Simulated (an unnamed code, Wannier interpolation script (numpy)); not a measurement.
# ZnAg: Hall response under strain

How sensitive is the Hall response of ZnAg to the lattice?

Program: the unnamed code. Level of theory: PBE, plane waves, spinors with spin–orbit coupling; Wannier interpolation. Results are calculated unless marked as measured.

## Step 1: The starting structure

It takes space group Cm (No. 8, monoclinic). The conventional cell has a = 4.975 Å, b = 2.873 Å, c = 4.418 Å, α = 90.00°, β = 90.38°, γ = 90.00°. Zn has 6 Ag at 2.75 to 2.77 Å and 6 Zn at 2.87 Å nearest. Ag has 6 Zn at 2.75 to 2.77 Å and 6 Ag at 2.87 Å nearest. Farther neighbours are not listed.

As a file:

```cif
data_structure
_symmetry_space_group_name_H-M 'P 1'
_symmetry_Int_Tables_number 1
_cell_length_a 2.8723
_cell_length_b 2.8723
_cell_length_c 4.4176
_cell_angle_alpha 90.326
_cell_angle_beta 90.326
_cell_angle_gamma 60.010
_cell_volume 31.56
loop_
_atom_site_label
_atom_site_type_symbol
_atom_site_fract_x
_atom_site_fract_y
_atom_site_fract_z
_atom_site_occupancy
Zn1 Zn 0.33332 0.33332 0.25000 1
Ag2 Ag 0.66667 0.66667 0.75000 1
```

The cell is taken from the Materials Project. The cell comes from a database of computed structures and need not be a phase that has been made.

## Step 2: Self-consistent run, the unnamed code

Without spin–orbit coupling the spin Hall conductivity of a non-magnetic crystal vanishes, so the run uses two-component states. It also sets the energy scale for the windows of the Wannier step. A path through the zone is solved too, as a test for the model.

Input file input.yaml:

```yaml
crystal:
  lattice:
    - [2.4873260551, -1.4363366924, 0.0]
    - [2.4873260551, 1.4363366924, 0.0]
    - [-0.0290379432, 0.0, 4.4175516368]
  atoms:
    - { symbol: Zn, position: [0.33332127, 0.33332127, 0.24999943] }
    - { symbol: Ag, position: [0.66667473, 0.66667473, 0.75000157] }
kpoints:
  mp_grid: { grid: [8, 8, 5] }
  band_path:
    path:
      - [0.0, 0.0, 0.0]
      - [-0.3333692405, 0.3333692405, 0.0]
      - [-0.6666307595, -0.3333692405, 0.0]
      - [-0.5, -0.5, 0.0]
      - [0.0, 0.0, 0.0]
      - [-0.5, -0.5, 0.5]
    npoints: 15
scf:
  occupations: { method: fermi_dirac, width: 0.05 }
  n_extra_bands: 15
  max_iter: 120
hamiltonian:
  xc: pbe
magnetization:
  noncollinear: true
  spin_orbit: true
output:
  write_bands: true
  eigenvalues: true
checkpoint:
  write: ck
```

Run with:

```bash
> dft run input.yaml --threads 4 --pin off --max-ram 9216MiB --backend cpu --events-out ev --progress --plain --runs-dir out
```

Numbers of over 12 decimals in the logs are rounded to 6 here.

The log of the run:

```text
scf.n_extra_bands = 15 over 31 filled bands (N_el = 31.0): the run solves 46 bands
Engine: dft, x86_64-unknown-linux-gnu
Pseudopotentials: kind: paw_fr
Pseudopotential: Zn, paw_fr, valence charge 12, recommended cutoff 420 eV (normal), Zn.paw#standard-fr
Pseudopotential: Ag, paw_fr, valence charge 19, recommended cutoff 420 eV (normal), Ag.paw#standard-fr
Functional definition: PBE
[...]
k-point 0: bands = [... 27 lower, 10.6928, 10.9513, 10.9513, 13.5054, 13.5054, 17.0263, 17.0263, 29.5426, ... 11 higher]
  k-point 1: bands = [... 27 lower, 10.6744, 10.9319, 10.9529, 11.7746, 11.7747, 19.3804, 19.3804, 29.6531, ... 11 higher]
  k-point 2: bands = [... 27 lower, 10.0967, 10.7147, 10.7148, 10.9190, 10.9325, 23.2661, 23.2661, 27.8183, ... 11 higher]
  k-point 92: bands = [... 27 lower, 11.5846, 13.4461, 13.4567, 14.2284, 14.2311, 16.5708, 16.5799, 18.3519, ... 11 higher]
[key lines of the parts left out:]
SCF converged after 8 iterations
Magnetization: |M| = 0.0000 μB,  M = (+0.0000, +0.0000, +0.0000) μB
Free energy (F): -10912.027426 eV
Fermi energy:    15.034913 eV
```

The job ended after 7.3 s (4 threads of AMD EPYC 9R14 (Zen 4), shared host; peak memory 0.67 GiB; 24 s of CPU time).

Read from the output:

* Fermi energy: 15.03 eV

The run, held to time reversal, converged; its Fermi energy lies at 15.03 eV on this program's zero.

## Step 3: The Wannier set

Hall sums need up to millions of k-points, far too many to solve directly. Wannier functions carry the Hamiltonian from a coarse mesh to any point. States in the frozen window are kept exactly on the mesh, and the wide outer window gives the s and p orbitals states to project on.

Trial orbitals: Zn 4s, Zn 4p, Zn 3d, Ag 5s, Ag 5p and Ag 4d (36 spinor functions). The windows are counted from the Fermi energy of the run before: outer to 39.5 eV above it, frozen to 3.0 eV.

input.yaml, the sections that differ from step 2:

```yaml
kpoints:
  mp_grid: { grid: [8, 8, 5] }
checkpoint:
  read: ck
output:
  wannier:
    kmesh: [6, 6, 3]
    projections:
      - { species: Zn, l: s, shell: 4 }
      - { species: Zn, l: p, shell: 4 }
      - { species: Zn, l: d, shell: 3 }
      - { species: Ag, l: s, shell: 5 }
      - { species: Ag, l: p, shell: 5 }
      - { species: Ag, l: d, shell: 4 }
    seedname: w
    disentanglement:
      window: [5.33, 54.58]
      frozen_window: [5.33, 18.03]
      conv_tol: 1.0e-07
      mix: 0.5
    minimise: true
    conv_tol: 1.0e-05
    max_iter: 1500
    write_tb: true
# crystal, scf, hamiltonian, magnetization: as in step 2
```

The log of the run:

```text
Zn: the file doesn't list 4p, so it is added from the neutral free atom; the dataset's partial waves leave at most 2.0e-4 of an orbital's norm unspanned inside its sphere
Ag: the file doesn't list 5p, so it is added from the neutral free atom; the dataset's partial waves leave at most 1.1e-2 of an orbital's norm unspanned inside its sphere
[...]
Crystal: 2 atoms, lattice volume = 31.565 Å³
[...]
WARN: <dir> 728 periodic images of 584 elements of H(R) lie 4.88e-4 to 1.95e-3 Å beyond their element's nearest image, near the 9.77e-4 Å window within which an element is shared among its images; whether they share it moves the interpolated H(k) by 2.9e-2 eV (Frobenius norm, root mean square over the Brillouin zone); at the model's own mesh points H(k) does not change
[key lines of the parts left out:]
SCF converged after 3 iterations
Magnetization: |M| = 0.0000 μB,  M = (+0.0000, +0.0000, +0.0000) μB
Free energy (F): -10912.027427 eV
Fermi energy:    15.034901 eV
```

It took 25 s on 4 threads; peak memory 0.98 GiB.

Numbers from this step:

```
gauge-invariant spread                         : 22.15 Å²
total spread                                   : 28.34 Å²
line searches of the spread                    : 83
subspace iterations                            : 219
mean miss of frozen states between mesh points : 0.01356 eV
```

## Step 4: Interpolation on dense meshes

Now the model is summed over the zone. Several meshes show the convergence; the finer ones use the symmetry of the state to skip equivalent points.

A script picks the subspace from the projections, lowers the spread by a short descent, and takes spin and orbital operators from the orthonormalised projections. Pairs of states closer than 0.02 eV are damped in the spin and orbital sums (the key broadening serves the optics alone). Meshes are rounded to multiples of the Wannier mesh, and the results are averaged over the point group, which imposes its zeros and equalities. The tops of the windows are set anew from the energies on the Wannier mesh. 

Input file berry.in:

```
seed = w
model = projections
fermi_energy = 15.03491
temperature = 300
threads = 4
electrons = 23
meshes = 18 18 9  36 36 18  54 54 27
reduce_mesh = true
outer_window = 5.33 53.36
frozen_window = 5.33 18.03
subspace_iterations = 15
spread_steps = 150
start = atomic
broadening = 0.2
plane = -0.5 -0.5 -0.0  1 0 0  0 1 0
plane_points = 61
node_window = 0.2
node_mesh = 14
bands_file = bands.tsv
path = 0 0 0  -0.33336924 0.33336924 0  -0.66663076 -0.33336924 -0  -0.5 -0.5 -0  0 0 0  -0.5 -0.5 0.5
check_window = 1.5
```

Run with:

```bash
> python berry.py berry.in
```

The log of the run:

```text
Wannier interpolation of Berry-phase quantities

 bands 82, functions 36, k-points 108 (6 6 3), neighbours 10
 states in the outer window: 62 to 72; frozen: 24 to 26
 subspace: Omega_I = 22.1548 A^2 after 15 iterations; least singular value of the projections 9.38e-02; spread descent 150 steps; share on the trial orbitals 0.9921
 total spread 29.1606 A^2
   n      centre (A)                     spread (A^2)
   1    2.2356   -0.0026    1.0062     0.9258
   2    2.1092    0.3659    1.0238     0.9443
   3    1.7400   -0.0005    1.6478     0.8780
   4    1.7024    0.1102    1.5858     0.8362
   5    0.9809   -0.0004    1.1391     0.9340
   6    0.9823    0.0362    1.1406     0.9499
[...]
sums are averaged over 4 operations of the point group (2 with time reversal)
 Fermi level of the model for 23 electrons at 300 K: 14.7958 eV (-239 meV from the typed one)

 bands on the path within 1.5 eV of the Fermi level: miss against the run's own, r.m.s. 65.0 meV, largest 140 meV (358 levels)
 model ready after 28 s

 anomalous Hall conductivity at the Fermi level (S/cm)
   mesh            T = 0: yz          zx          xy    |  T: yz          zx          xy       seconds   points summed
   18   18    9          0.0         0.0         0.0  |         0.0         0.0         0.0       1.7      2916
   36   36   18          0.0         0.0         0.0  |         0.0         0.0         0.0       4.4      7344
   54   54   27          0.0         0.0         0.0  |         0.0         0.0         0.0      11.2     22140
 mesh 18 18 9: spin Hall z:xy x:yz y:zx      25.2      -6.0     -14.3; orbital    -523.7    -483.1     253.2; Nernst   0.000   0.000   0.000
 mesh 36 36 18: spin Hall z:xy x:yz y:zx      -0.3     -13.6      34.8; orbital    -599.1    -475.3     -63.4; Nernst   0.000   0.000   0.000
 mesh 54 54 27: spin Hall z:xy x:yz y:zx      21.2       8.8      12.3; orbital    -571.7    -479.8     210.8; Nernst   0.000   0.000   0.000
 largest part removed by the averaging on the shifted mesh 18 18 9 (noise of model and mesh): ahc 68, shc 50, ohc 169

 at the Fermi level, T = 300 K: states below 22.998, density of states 0.611 /eV a cell
[...]
plasma energies xx yy zz (eV):    8.796    8.781    9.246
[...]
spin Hall conductivity ((hbar/e) S/cm); rows current, columns field
   x         0.0      -24.6        0.0
           -18.4        0.0        8.8
             0.0       26.2        0.0
   y        -1.2        0.0       -7.3
             0.0       -4.3        0.0
            12.3        0.0       10.0
   z         0.0       21.2        0.0
           -32.1        0.0      -19.7
             0.0       23.1        0.0
 orbital (atom-centred) Hall conductivity ((hbar/e) S/cm); rows current, columns field
   x         0.0       -2.1        0.0
             1.0        0.0     -479.8
             0.0     -194.2        0.0
   y         2.0        0.0      498.9
             0.0       -1.7        0.0
           210.8        0.0        2.2
   z         0.0     -571.7        0.0
           551.4        0.0        4.0
             0.0       12.5        0.0
 Berry curvature dipole D_ab:   0.0000  -0.2048   0.0000  -0.3654   0.0000   0.0474   0.0000   0.0645   0.0000

[...]
curvature map on 61 x 61 points: largest |Omega| x y z (A^2)        3.9        3.9       88.2

 touching points of neighbouring bands within 0.2 eV: 2 found (1 s; the search isn't exhaustive)
    k (fractional)              lower band  E-EF (eV)  Chern number
  -0.3385  -0.3202   0.2133       23       0.098 line or unresolved
   0.2613  -0.3719  -0.1836       21      -0.036 line or unresolved

 done after 50 s
```

Wall time 51 s (4 threads); peak memory 0.59 GiB; 1.8 min of CPU time.

The model misses the run's bands near the Fermi energy by more than 50 meV r.m.s. or 400 meV, so its sums are not taken as properties.

Read from the output:

```yaml
least_singular_value_of_the_projections: 0.09384
miss_along_the_path_near_the_fermi_energy_r_m_s: 0.06498 eV
miss_along_the_path_near_the_fermi_energy_largest: 0.1402 eV
```

## Step 5: SCF on spinors, the unnamed code

The cell is changed (volume strain -0.060, counted from the unstrained cell), and the chain is run anew.

The cell differs from the one that the last finished run ended in (a 2.872 → 2.814 Å, b 2.872 → 2.814 Å, c 4.418 → 4.327 Å).

input.yaml, the sections that differ from step 3:

```yaml
crystal:
  lattice:
    - [2.43655005, -1.40701547, 0.0]
    - [2.43655005, 1.40701547, 0.0]
    - [-0.02844517, 0.0, 4.32737222]
  atoms:
    - { symbol: Zn, position: [0.33332127, 0.33332127, 0.24999943] }
    - { symbol: Ag, position: [0.66667473, 0.66667473, 0.75000157] }
kpoints:
  mp_grid: { grid: [9, 9, 5] }
  band_path:
    path:
      - [0.0, 0.0, 0.0]
      - [-0.3333692405, 0.3333692405, 0.0]
      - [-0.6666307595, -0.3333692405, 0.0]
      - [-0.5, -0.5, 0.0]
      - [0.0, 0.0, 0.0]
      - [-0.5, -0.5, 0.5]
    npoints: 15
output:
  write_bands: true
  eigenvalues: true
checkpoint:
  write: ck
# scf, hamiltonian, magnetization: as in step 3
```

Run with:

```bash
> dft run input.yaml --threads 4 --pin off --max-ram 9216MiB --backend cpu --events-out ev --progress --plain --runs-dir out
```

The log of the run:

```text
[...]
Crystal: 2 atoms, lattice volume = 29.671 Å³
Basis set: ecut = 420 eV, 589 PW (Γ)
Bands: 46, of which v1, the nominal top of the filled ones, is band 31 counted from 1 (30 counted from 0)
Symmetry: 2 space group operations + 2 with time reversal
[...]
k-points: 115 of 405 (time reversal used)
Projection manifold: j_resolved (fully-relativistic pseudo-atomic orbitals)
[...]
k-point 0: bands = [... 27 lower, 11.8438, 12.1035, 12.1035, 14.5609, 14.5609, 18.5591, 18.5591, 31.4816, ... 11 higher]
  k-point 1: bands = [... 27 lower, 11.8239, 12.0819, 12.1050, 12.8366, 12.8367, 20.9201, 20.9201, 31.5111, ... 11 higher]
  k-point 2: bands = [... 27 lower, 11.1275, 11.8583, 11.8583, 12.0668, 12.0818, 24.8848, 24.8848, 29.5977, ... 11 higher]
  k-point 114: bands = [... 27 lower, 12.3554, 14.9774, 14.9850, 15.9967, 16.0232, 18.2466, 18.2713, 20.0014, ... 11 higher]
[key lines of the parts left out:]
SCF converged after 9 iterations
Magnetization: |M| = 0.0000 μB,  M = (+0.0000, +0.0000, +0.0000) μB
Free energy (F): -10912.028207 eV
Fermi energy:    16.025837 eV
```

Elapsed: 6.8 s, on 4 threads; peak memory 0.7 GiB; 26 s of CPU time.

Numbers from this step:

```
Fermi energy : 16.03 eV
```

The run, held to time reversal, converged; its Fermi energy lies at 16.03 eV on this program's zero.

## Step 6: The Wannier set

The Wannier step is made anew for this run.

Trial orbitals: Zn 4s, Zn 4p, Zn 3d, Ag 5s, Ag 5p and Ag 4d (36 spinor functions). The windows are counted from the Fermi energy of the run before: outer to 41.2 eV above it, frozen to 3.0 eV.

input.yaml, the sections that differ from step 5:

```yaml
kpoints:
  mp_grid: { grid: [9, 9, 5] }
checkpoint:
  read: ck
output:
  wannier:
    kmesh: [6, 6, 3]
    projections:
      - { species: Zn, l: s, shell: 4 }
      - { species: Zn, l: p, shell: 4 }
      - { species: Zn, l: d, shell: 3 }
      - { species: Ag, l: s, shell: 5 }
      - { species: Ag, l: p, shell: 5 }
      - { species: Ag, l: d, shell: 4 }
    seedname: w
    disentanglement: { window: [6.09, 57.23], frozen_window: [6.09, 19.03] }
# crystal, scf, hamiltonian, magnetization: as in step 5
```

The log of the run:

```text
[...]
Crystal: 2 atoms, lattice volume = 29.671 Å³
Basis set: ecut = 420 eV, 589 PW (Γ)
Bands: 46, of which v1, the nominal top of the filled ones, is band 31 counted from 1 (30 counted from 0)
Symmetry: 2 space group operations + 2 with time reversal
[...]
k-points: 115 of 405 (time reversal used)
Projection manifold: j_resolved (fully-relativistic pseudo-atomic orbitals)
[...]
k-point 0: bands = [... 27 lower, 11.8437, 12.1035, 12.1035, 14.5609, 14.5609, 18.5591, 18.5591, 31.4816, ... 11 higher]
  k-point 1: bands = [... 27 lower, 11.8239, 12.0819, 12.1050, 12.8366, 12.8367, 20.9201, 20.9201, 31.5111, ... 11 higher]
  k-point 2: bands = [... 27 lower, 11.1275, 11.8582, 11.8582, 12.0667, 12.0817, 24.8848, 24.8848, 29.5977, ... 11 higher]
  k-point 114: bands = [... 27 lower, 12.3553, 14.9774, 14.9850, 15.9966, 16.0232, 18.2466, 18.2713, 20.0014, ... 11 higher]
[key lines of the parts left out:]
SCF converged after 3 iterations
Magnetization: |M| = 0.0000 μB,  M = (+0.0000, +0.0000, +0.0000) μB
Free energy (F): -10912.028207 eV
Fermi energy:    16.025825 eV
```

It took 19 s on 4 threads; peak memory 0.97 GiB; 64 s of CPU time.

The run wrote the overlaps, projections and energies for the next step.

## Step 7: Berry-phase sums

The script again builds its own model from the overlaps and sums it.

Input file berry.in:

```
seed = w
model = projections
fermi_energy = 16.02584
temperature = 300
threads = 4
electrons = 23
meshes = 18 18 9  36 36 18  54 54 27
reduce_mesh = true
outer_window = 6.09 56.02
frozen_window = 6.09 19.03
subspace_iterations = 15
spread_steps = 150
start = atomic
l_leaves_out = 2 5  # p shells of the metals
broadening = 0.05
plane = -0.5 -0.5 -0.0  1 0 0  0 1 0
plane_points = 61
node_window = 0.2
node_mesh = 14
bands_file = bands.tsv
path = 0 0 0  -0.33336924 0.33336924 -0  -0.66663076 -0.33336924 0  -0.5 -0.5 -0  0 0 0  -0.5 -0.5 0.5
check_window = 1.5
```

Run with:

```bash
> python berry.py berry.in
```

The log of the run:

```text
Wannier interpolation of Berry-phase quantities

 bands 82, functions 36, k-points 108 (6 6 3), neighbours 10
 states in the outer window: 64 to 72; frozen: 22 to 26
 subspace: Omega_I = 21.7077 A^2 after 15 iterations; least singular value of the projections 8.67e-02; spread descent 150 steps; share on the trial orbitals 0.9920
 total spread 28.3413 A^2
   n      centre (A)                     spread (A^2)
   1    2.1048    0.4397    1.0407     0.9385
   2    2.0738    0.4361    1.0426     0.9401
   3    1.6356    0.0493    1.5425     0.7655
   4    1.6353    0.0597    1.5424     0.7743
   5    0.9454    0.0413    1.0982     0.9417
   6    0.9460    0.0339    1.0957     0.9383
[...]
sums are averaged over 4 operations of the point group (2 with time reversal)
 Fermi level of the model for 23 electrons at 300 K: 16.0803 eV (+54 meV from the typed one)

 bands on the path within 1.5 eV of the Fermi level: miss against the run's own, r.m.s. 62.1 meV, largest 136 meV (326 levels)
 model ready after 28 s

 anomalous Hall conductivity at the Fermi level (S/cm)
   mesh            T = 0: yz          zx          xy    |  T: yz          zx          xy       seconds   points summed
   18   18    9          0.0         0.0         0.0  |         0.0         0.0         0.0       1.7      2916
   36   36   18          0.0         0.0         0.0  |         0.0         0.0         0.0       4.2      7344
   54   54   27          0.0         0.0         0.0  |         0.0         0.0         0.0      11.0     22140
 mesh 18 18 9: spin Hall z:xy x:yz y:zx      20.8     -23.6      15.4; orbital      30.3      26.2     463.1; Nernst   0.000   0.000   0.000
 mesh 36 36 18: spin Hall z:xy x:yz y:zx       8.4      -8.0     -19.6; orbital      70.5      27.0     480.3; Nernst   0.000   0.000   0.000
 mesh 54 54 27: spin Hall z:xy x:yz y:zx      10.1      -7.0      -0.6; orbital      63.5      27.2     494.9; Nernst   0.000   0.000   0.000
 largest part removed by the averaging on the shifted mesh 18 18 9 (noise of model and mesh): ahc 56, shc 49, ohc 47

 at the Fermi level, T = 300 K: states below 23.003, density of states 0.568 /eV a cell
[...]
plasma energies xx yy zz (eV):    8.782    8.798    9.263
[...]
spin Hall conductivity ((hbar/e) S/cm); rows current, columns field
   x         0.0      -29.7        0.0
            16.9        0.0       -7.0
             0.0        1.4        0.0
   y        -2.5        0.0        3.5
             0.0        6.6        0.0
            -0.6        0.0      -10.5
   z         0.0       10.1        0.0
           -11.6        0.0       -1.4
             0.0       -3.1        0.0
 orbital (atom-centred) Hall conductivity ((hbar/e) S/cm); rows current, columns field
   x         0.0        0.6        0.0
            -2.2        0.0       27.2
             0.0     -495.6        0.0
   y         3.3        0.0      -15.7
             0.0       -0.6        0.0
           494.9        0.0        0.8
   z         0.0       63.5        0.0
           -65.2        0.0        5.1
             0.0        9.9        0.0
 Berry curvature dipole D_ab:   0.0000  -0.0144   0.0000  -0.0987   0.0000  -0.0127   0.0000   0.0166   0.0000

[...]
curvature map on 61 x 61 points: largest |Omega| x y z (A^2)        5.5        2.7       54.4

 touching points of neighbouring bands within 0.2 eV: 2 found (1 s; the search isn't exhaustive)
    k (fractional)              lower band  E-EF (eV)  Chern number
   0.1737   0.0061  -0.0024       23       0.184 line or unresolved
  -0.2172  -0.4335  -0.2960       23      -0.027 line or unresolved

 done after 49 s
```

It took 50 s on 4 threads; peak memory 0.59 GiB.

The model misses the run's bands near the Fermi energy by more than 50 meV r.m.s. or 400 meV, so its sums are not taken as properties.

This step gave:

- least singular value of the projections: 0.08665
- miss along the path near the Fermi energy, r.m.s.: 0.06210 eV
- miss along the path near the Fermi energy, largest: 0.1365 eV

[end of part 1 of 2]

[Logs and program files are shortened in this print: banners, set-up blocks, solver, clock and traceback lines can be left out without a mark of their own.]

[Logs are printed without paths, hosts, clocks, repeated set-up lines and the standing remarks that a program may print on its own settings, such as how far it seeks lower states.]

[Hosts, paths, dates, database ids (printed as entryN), source tags and the programs' standing remarks are cut or masked in the printed files.]

[Where a cell is said to come from a database of computed structures, the database is the Materials Project.]

[Lattice constants of own cells that a recipe calls measured were typed without a cited source.]
